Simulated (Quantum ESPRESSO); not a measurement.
**TePb (Fm-3m): potentials for phonons**

Wanted: the same phonon run on TePb (Fm-3m) at several levels.

Calculated with Quantum ESPRESSO 7.5; DFT LDA, scalar-relativistic, plane waves, GBRV ultrasoft pseudopotentials.

**Measured values to reproduce.**

For PbTe, rocksalt (melt-grown single-crystal fragment, about 42 um across, 125 K), “Correlated local dipoles in PbTe” (2017, arxiv:1709.02863) gives, by single-crystal x-ray diffraction: lattice constant a (cubic lattice constant a at 125 K) 6.4397 ± 0.0001 Å.

“Lattice Properties of PbX (X = S, Se, Te): Experimental Studies and ab initio Calculations Including Spin-Orbit Effects” (2008, arxiv:0808.3152) quotes from earlier work for PbTe, rock salt (bulk crystal, 5 K): infrared mode (TO at Gamma) 18 cm⁻¹ [soft, strongly anharmonic mode near a ferroelectric instability].

### Step 1. Set-up

The structure is cubic, space group Fm-3m (No. 225). Conventional cell: a = 6.462 Å, b = 6.462 Å, c = 6.462 Å, α = 90.00°, β = 90.00°, γ = 90.00°. Nearest to Te lie 6 Pb at 3.23 Å. Pb has 6 Te at 3.23 Å nearest. Farther neighbours and most contacts between anions are not listed.

### Step 2. A probe with smearing

A cheap run with smearing and empty bands tells whether the crystal has a gap, which decides between fixed occupations and smearing later on.

probe.in reads:

```
&control
   calculation = 'scf'
   prefix = 'x'
   outdir = './tmp'
   pseudo_dir = './pseudo'
   tprnfor = .true.
   tstress = .true.
   verbosity = 'high'
/
&system
   ibrav = 0
   nat = 2
   ntyp = 2
   ecutwfc = 40.0
   ecutrho = 240.0
   occupations = 'smearing'
   smearing = 'gaussian'
   degauss = 0.01
/
&electrons
   conv_thr = 1.0d-07
   mixing_beta = 0.7
   electron_maxstep = 100
/
ATOMIC_SPECIES
 Te    127.6000  Te.upf
 Pb    207.2000  Pb.upf
CELL_PARAMETERS angstrom
     0.000000000    3.231000000    3.231000000
     3.231000000    0.000000000    3.231000000
     3.231000000    3.231000000    0.000000000
ATOMIC_POSITIONS crystal
 Te     0.500000000   0.500000000   0.500000000
 Pb     0.000000000   0.000000000   0.000000000
K_POINTS automatic
 6 6 6 0 0 0
```

Started as:

```bash
OMP_NUM_THREADS=1 mpirun -n 4 pw.x -nk 4 -in probe.in > probe.out
```

Output:

```text
[banners, grids, parts of the stress and lines that vanish by symmetry left out]
Program PWSCF v.7.5
     Message from routine setup:
     using ibrav=0 with symmetry is DISCOURAGED, use correct ibrav instead
[...]
kinetic-energy cutoff     =      40.0000  Ry
     charge density cutoff     =     240.0000  Ry
     scf convergence threshold =      1.0E-07
[...]
Exchange-correlation= SLA  PZ   NOGX NOGC
                           (   1   1   0   0   0   0   0)
[...]
48 Sym. Ops., with inversion, found
[...]
(     0          1          0      )
                  (     0          0          1      )
[...]
( -0.0000000  1.0000000  0.0000000 )
                  ( -0.0000000  0.0000000  1.0000000 )
[...]
(     1          0         -1      )
                  (     0          0         -1      )
[...]
(  0.0000000 -1.0000000 -0.0000000 )
[...]
(    -1          1          0      )
                  (     0          1         -1      )
[...]
( -1.0000000  0.0000000 -0.0000000 )
                  ( -0.0000000  1.0000000 -0.0000000 )
[...]
number of k points=    16  Gaussian smearing, width (Ry)=  0.0100
[...]
End of self-consistent calculation
[...]
the Fermi energy is     7.4217 ev
!    total energy              =    -190.62287039 Ry
[...]
convergence has been achieved in   7 iterations
[...]
atom    1 type  1   force =     0.00000000    0.00000000   -0.00000000
     atom    2 type  2   force =     0.00000000    0.00000000   -0.00000000
[...]
Total force =     0.000000     Total SCF correction =     0.000000
[...]
total   stress  (Ry/bohr**3)                   (kbar)     P=      -18.35
[...]
XML data file, charge density, pseudopotentials, collected wavefunctions

   JOB DONE.
```

Wall time 3.6 s (4 MPI ranks of Arm Neoverse V1, shared host).

Numbers from this step:

- volume per atom: 33.73 Å³
- pressure: -1.835 GPa
- gap on the k-mesh: 0.6234 eV

A gap of 0.62 eV opens on this mesh, so the crystal is taken as an insulator; the start stands at -1.8 GPa.

### Step 3. Relaxation

The relaxation runs at a cutoff a fifth above that of the response, since stress converges more slowly with the basis than frequencies do. Forces and stress are brought to rest with tight thresholds.

relax.in reads:

```
&control
   calculation = 'vc-relax'
   prefix = 'x'
   outdir = './tmp'
   pseudo_dir = './pseudo'
   tprnfor = .true.
   tstress = .true.
   forc_conv_thr = 2.0d-05
   etot_conv_thr = 1.0d-07
   nstep = 40
/
&system
   ibrav = 0
   nat = 2
   ntyp = 2
   ecutwfc = 48
   ecutrho = 288.0
   occupations = 'fixed'
   nbnd = 12
/
&electrons
   conv_thr = 1.0d-11
   mixing_beta = 0.7
   electron_maxstep = 100
/
&ions
/
&cell
   press_conv_thr = 0.2
/
ATOMIC_SPECIES
 Te    127.6000  Te.upf
 Pb    207.2000  Pb.upf
CELL_PARAMETERS angstrom
     0.000000000    3.231000000    3.231000000
     3.231000000    0.000000000    3.231000000
     3.231000000    3.231000000    0.000000000
ATOMIC_POSITIONS crystal
 Te     0.500000000   0.500000000   0.500000000
 Pb     0.000000000   0.000000000   0.000000000
K_POINTS automatic
 6 6 6 0 0 0
```

Started as:

```bash
OMP_NUM_THREADS=1 mpirun -n 4 pw.x -nk 4 -in relax.in > relax.out
```

Output:

```text
[banners, grids, parts of the stress and lines that vanish by symmetry left out]
[banner, memory and clock lines left out]
Program PWSCF v.7.5

[...]
kinetic-energy cutoff     =      48.0000  Ry
     charge density cutoff     =     288.0000  Ry
     scf convergence threshold =      1.0E-11
[...]
energy convergence thresh.=      1.0E-07
     force convergence thresh. =      2.0E-05
     press convergence thresh. =      2.0E-01
     Exchange-correlation= SLA  PZ   NOGX NOGC
                           (   1   1   0   0   0   0   0)
[...]
48 Sym. Ops., with inversion, found
[...]
number of k points=    16
[...]
c_bands:  3 eigenvalues not converged
     c_bands:  1 eigenvalues not converged
     c_bands:  2 eigenvalues not converged
[...]
End of self-consistent calculation
[...]
highest occupied, lowest unoccupied level (ev):     7.1101    7.7335
!    total energy              =    -190.62317659 Ry
[...]
convergence has been achieved in  18 iterations
[...]
atom    1 type  1   force =     0.00000000    0.00000000   -0.00000000
     atom    2 type  2   force =     0.00000000    0.00000000   -0.00000000
     Total force =     0.000000     Total SCF correction =     0.000000
[...]
total   stress  (Ry/bohr**3)                   (kbar)     P=      -18.67
[...]
number of bfgs steps    =   0
[...]
CELL_PARAMETERS (angstrom)
[...]
ATOMIC_POSITIONS (crystal)
Te               0.5000000000        0.5000000000        0.5000000000
Pb              -0.0000000000       -0.0000000000        0.0000000000
[...]
New effective cutoffs (rho, wfc):  288.55   48.28
[...]
End of self-consistent calculation
[...]
highest occupied, lowest unoccupied level (ev):     7.2538    7.8567
!    total energy              =    -190.62366083 Ry
[...]
convergence has been achieved in  11 iterations
[...]
atom    1 type  1   force =     0.00000000   -0.00000000    0.00000000
     atom    2 type  2   force =     0.00000000    0.00000000    0.00000000
     Total force =     0.000000     Total SCF correction =     0.000000
[...]
total   stress  (Ry/bohr**3)                   (kbar)     P=      -14.67
[...]
number of bfgs steps    =   1
[...]
CELL_PARAMETERS (angstrom)
[...]
ATOMIC_POSITIONS (crystal)
Te               0.5000000000        0.5000000000        0.5000000000
Pb              -0.0000000000       -0.0000000000        0.0000000000
[...]
New effective cutoffs (rho, wfc):  291.32   48.74
[...]
End of self-consistent calculation
[...]
highest occupied, lowest unoccupied level (ev):     7.4735    8.0443
!    total energy              =    -190.62416245 Ry
[...]
convergence has been achieved in  12 iterations
[...]
atom    1 type  1   force =     0.00000000    0.00000000    0.00000000
     atom    2 type  2   force =    -0.00000000    0.00000000    0.00000000
     Total force =     0.000000     Total SCF correction =     0.000000
[...]
total   stress  (Ry/bohr**3)                   (kbar)     P=       -8.29
[...]
number of bfgs steps    =   2
[...]
CELL_PARAMETERS (angstrom)
[...]
ATOMIC_POSITIONS (crystal)
[...]
New effective cutoffs (rho, wfc):  294.91   49.34
[...]
End of self-consistent calculation
[...]
highest occupied, lowest unoccupied level (ev):     7.7602    8.2878
!    total energy              =    -190.62437086 Ry
[...]
convergence has been achieved in  13 iterations
[...]
atom    1 type  1   force =    -0.00000000    0.00000000    0.00000000
     atom    2 type  2   force =     0.00000000   -0.00000000   -0.00000000
     Total force =     0.000000     Total SCF correction =     0.000000
[...]
total   stress  (Ry/bohr**3)                   (kbar)     P=        0.52
[...]
number of bfgs steps    =   3
[...]
CELL_PARAMETERS (angstrom)
[...]
ATOMIC_POSITIONS (crystal)
[...]
New effective cutoffs (rho, wfc):  294.70   49.31
[...]
End of self-consistent calculation
[...]
highest occupied, lowest unoccupied level (ev):     7.7433    8.2735
!    total energy              =    -190.62437166 Ry
[...]
convergence has been achieved in  26 iterations
[...]
atom    1 type  1   force =     0.00000000    0.00000000   -0.00000000
     atom    2 type  2   force =     0.00000000    0.00000000   -0.00000000
     Total force =     0.000000     Total SCF correction =     0.000000
[...]
total   stress  (Ry/bohr**3)                   (kbar)     P=       -0.02
[...]
number of bfgs steps    =   4
[...]
small trust_radius: resetting bfgs history
[...]
CELL_PARAMETERS (angstrom)
[...]
ATOMIC_POSITIONS (crystal)
[...]
New effective cutoffs (rho, wfc):  294.70   49.31
[...]
End of self-consistent calculation
[...]
highest occupied, lowest unoccupied level (ev):     7.7435    8.2736
!    total energy              =    -190.62437166 Ry
[...]
convergence has been achieved in   3 iterations
[...]
atom    1 type  1   force =    -0.00000000    0.00000000    0.00000000
     atom    2 type  2   force =     0.00000000   -0.00000000   -0.00000000
     Total force =     0.000000     Total SCF correction =     0.000000
[...]
total   stress  (Ry/bohr**3)                   (kbar)     P=       -0.01
[...]
bfgs converged in   6 scf cycles and   5 bfgs steps
[...]
End of BFGS Geometry Optimization
     Final enthalpy           =    -190.6243716575 Ry
     File ./tmp/x.bfgs deleted, as requested
[...]
CELL_PARAMETERS (angstrom)
[...]
ATOMIC_POSITIONS (crystal)
Te               0.5000000000        0.5000000000        0.5000000000
Pb              -0.0000000000       -0.0000000000        0.0000000000
[...]
Final scf calculation at the relaxed structure.
[...]
kinetic-energy cutoff     =      48.0000  Ry
     charge density cutoff     =     288.0000  Ry
     scf convergence threshold =      1.0E-13
[...]
press convergence thresh. =      2.0E-01
     Exchange-correlation= SLA  PZ   NOGX NOGC
                           (   1   1   0   0   0   0   0)
[...]
48 Sym. Ops., with inversion, found
[...]
number of k points=    16
[...]
c_bands:  2 eigenvalues not converged
     c_bands:  1 eigenvalues not converged
     c_bands:  2 eigenvalues not converged
[...]
End of self-consistent calculation
[...]
highest occupied, lowest unoccupied level (ev):     7.7435    8.2736
!    total energy              =    -190.62432927 Ry
[...]
convergence has been achieved in  17 iterations
[...]
atom    1 type  1   force =     0.00000000    0.00000000    0.00000000
     atom    2 type  2   force =     0.00000000   -0.00000000   -0.00000000
     Total force =     0.000000     Total SCF correction =     0.000000
[...]
total   stress  (Ry/bohr**3)                   (kbar)     P=       -0.09
[...]
XML data file, charge density, pseudopotentials, collected wavefunctions
```

Run time: 38 s. Hardware: 4 MPI ranks.

Relaxation path:

| step | energy less that of the first step (eV) | largest force (eV/Å) | pressure (GPa) | volume (Å³) |
| --- | --- | --- | --- | --- |
| 1 | 0.0000 | 0.0000 | -1.87 | 67.46 |
| 2 | -0.0066 | 0.0000 | -1.47 | 66.82 |
| 3 | -0.0134 | 0.0000 | -0.83 | 65.87 |
| 4 | -0.0162 | 0.0000 | 0.05 | 64.67 |
| 5 | -0.0163 | 0.0000 | 0.00 | 64.74 |
| 6 | -0.0163 | 0.0000 | 0.00 | 64.74 |
| 7 | -0.0157 | 0.0000 | -0.01 | 64.74 |

| conventional cell, symmetrised | before | after | change |
| --- | --- | --- | --- |
| a (Å) | 6.462 | 6.374 | -1.4 % |
| b (Å) | 6.462 | 6.374 | -1.4 % |
| c (Å) | 6.462 | 6.374 | -1.4 % |
| volume (Å³/atom) | 33.73 | 32.37 | -4.0 % |

The relaxed structure:

```xyz
2
Lattice="0.0000 3.1869 3.1869 3.1869 0.0000 3.1869 3.1869 3.1869 0.0000" Properties=species:S:1:pos:R:3 pbc="T T T"
Te    3.1869    3.1869    3.1869
Pb    0.0000    0.0000    0.0000
```

The last row of the table of steps is pw.x's closing run on a basis chosen anew for the final cell, so its energy can jump.

This step gave:

```
volume per atom   : 32.37 Å³
pressure          : -0.009 GPa
gap on the k-mesh : 0.5301 eV
```

The volume changes by -4.0 % from the cell with which this run began.

### Step 4. Self-consistent run for the response

The response is built on this ground state, so it is converged far tighter than an energy would need. With a gap, occupations are fixed, which also allows the response to an electric field.

scf.in reads:

```
&control
   calculation = 'scf'
   prefix = 'x'
   outdir = './tmp'
   pseudo_dir = './pseudo'
   tprnfor = .true.
   tstress = .true.
/
&system
   ibrav = 0
   nat = 2
   ntyp = 2
   ecutwfc = 40.0
   ecutrho = 240.0
   occupations = 'fixed'
   nbnd = 12
/
&electrons
   conv_thr = 1.0d-12
   mixing_beta = 0.7
   electron_maxstep = 100
/
ATOMIC_SPECIES
 Te    127.6000  Te.upf
 Pb    207.2000  Pb.upf
CELL_PARAMETERS angstrom
     0.000000000    3.186938433    3.186938433
     3.186938433    0.000000000    3.186938433
     3.186938433    3.186938433    0.000000000
ATOMIC_POSITIONS crystal
 Te     0.500000000   0.500000000   0.500000000
 Pb     0.000000000   0.000000000   0.000000000
K_POINTS automatic
 6 6 6 0 0 0
```

Started as:

```bash
OMP_NUM_THREADS=1 mpirun -n 4 pw.x -nk 4 -in scf.in > scf.out
```

Output:

```text
[banners, grids, parts of the stress and lines that vanish by symmetry left out]
[banner, memory and clock lines left out]
Program PWSCF v.7.5

[...]
kinetic-energy cutoff     =      40.0000  Ry
     charge density cutoff     =     240.0000  Ry
     scf convergence threshold =      1.0E-12
[...]
Exchange-correlation= SLA  PZ   NOGX NOGC
                           (   1   1   0   0   0   0   0)
[...]
48 Sym. Ops., with inversion, found
[...]
number of k points=    16
[...]
c_bands:  1 eigenvalues not converged
     c_bands:  3 eigenvalues not converged
     c_bands:  2 eigenvalues not converged
[...]
End of self-consistent calculation
[...]
highest occupied, lowest unoccupied level (ev):     7.7435    8.2736
!    total energy              =    -190.62402482 Ry
[...]
convergence has been achieved in  16 iterations
[...]
atom    1 type  1   force =     0.00000000   -0.00000000    0.00000000
     atom    2 type  2   force =    -0.00000000    0.00000000   -0.00000000
     Total force =     0.000000     Total SCF correction =     0.000000
[...]
total   stress  (Ry/bohr**3)                   (kbar)     P=        0.20
[...]
XML data file, charge density, pseudopotentials, collected wavefunctions
```

It took 6.8 s on 4 MPI ranks.

This step gave:

```yaml
pressure: 0.02 GPa
```

The cell stands at 0.02 GPa, close enough for phonons.

(Part 1 of 3 ends here.)

[Host names and launcher messages were left out of these logs when they were recorded.]

[Logs are printed without paths, hosts, clocks, repeated set-up lines and the standing remarks that a program may print on its own settings, such as how far it seeks lower states.]

[Hosts, paths, dates, database ids (printed as entryN), source tags and the programs' standing remarks are cut or masked in the printed files.]
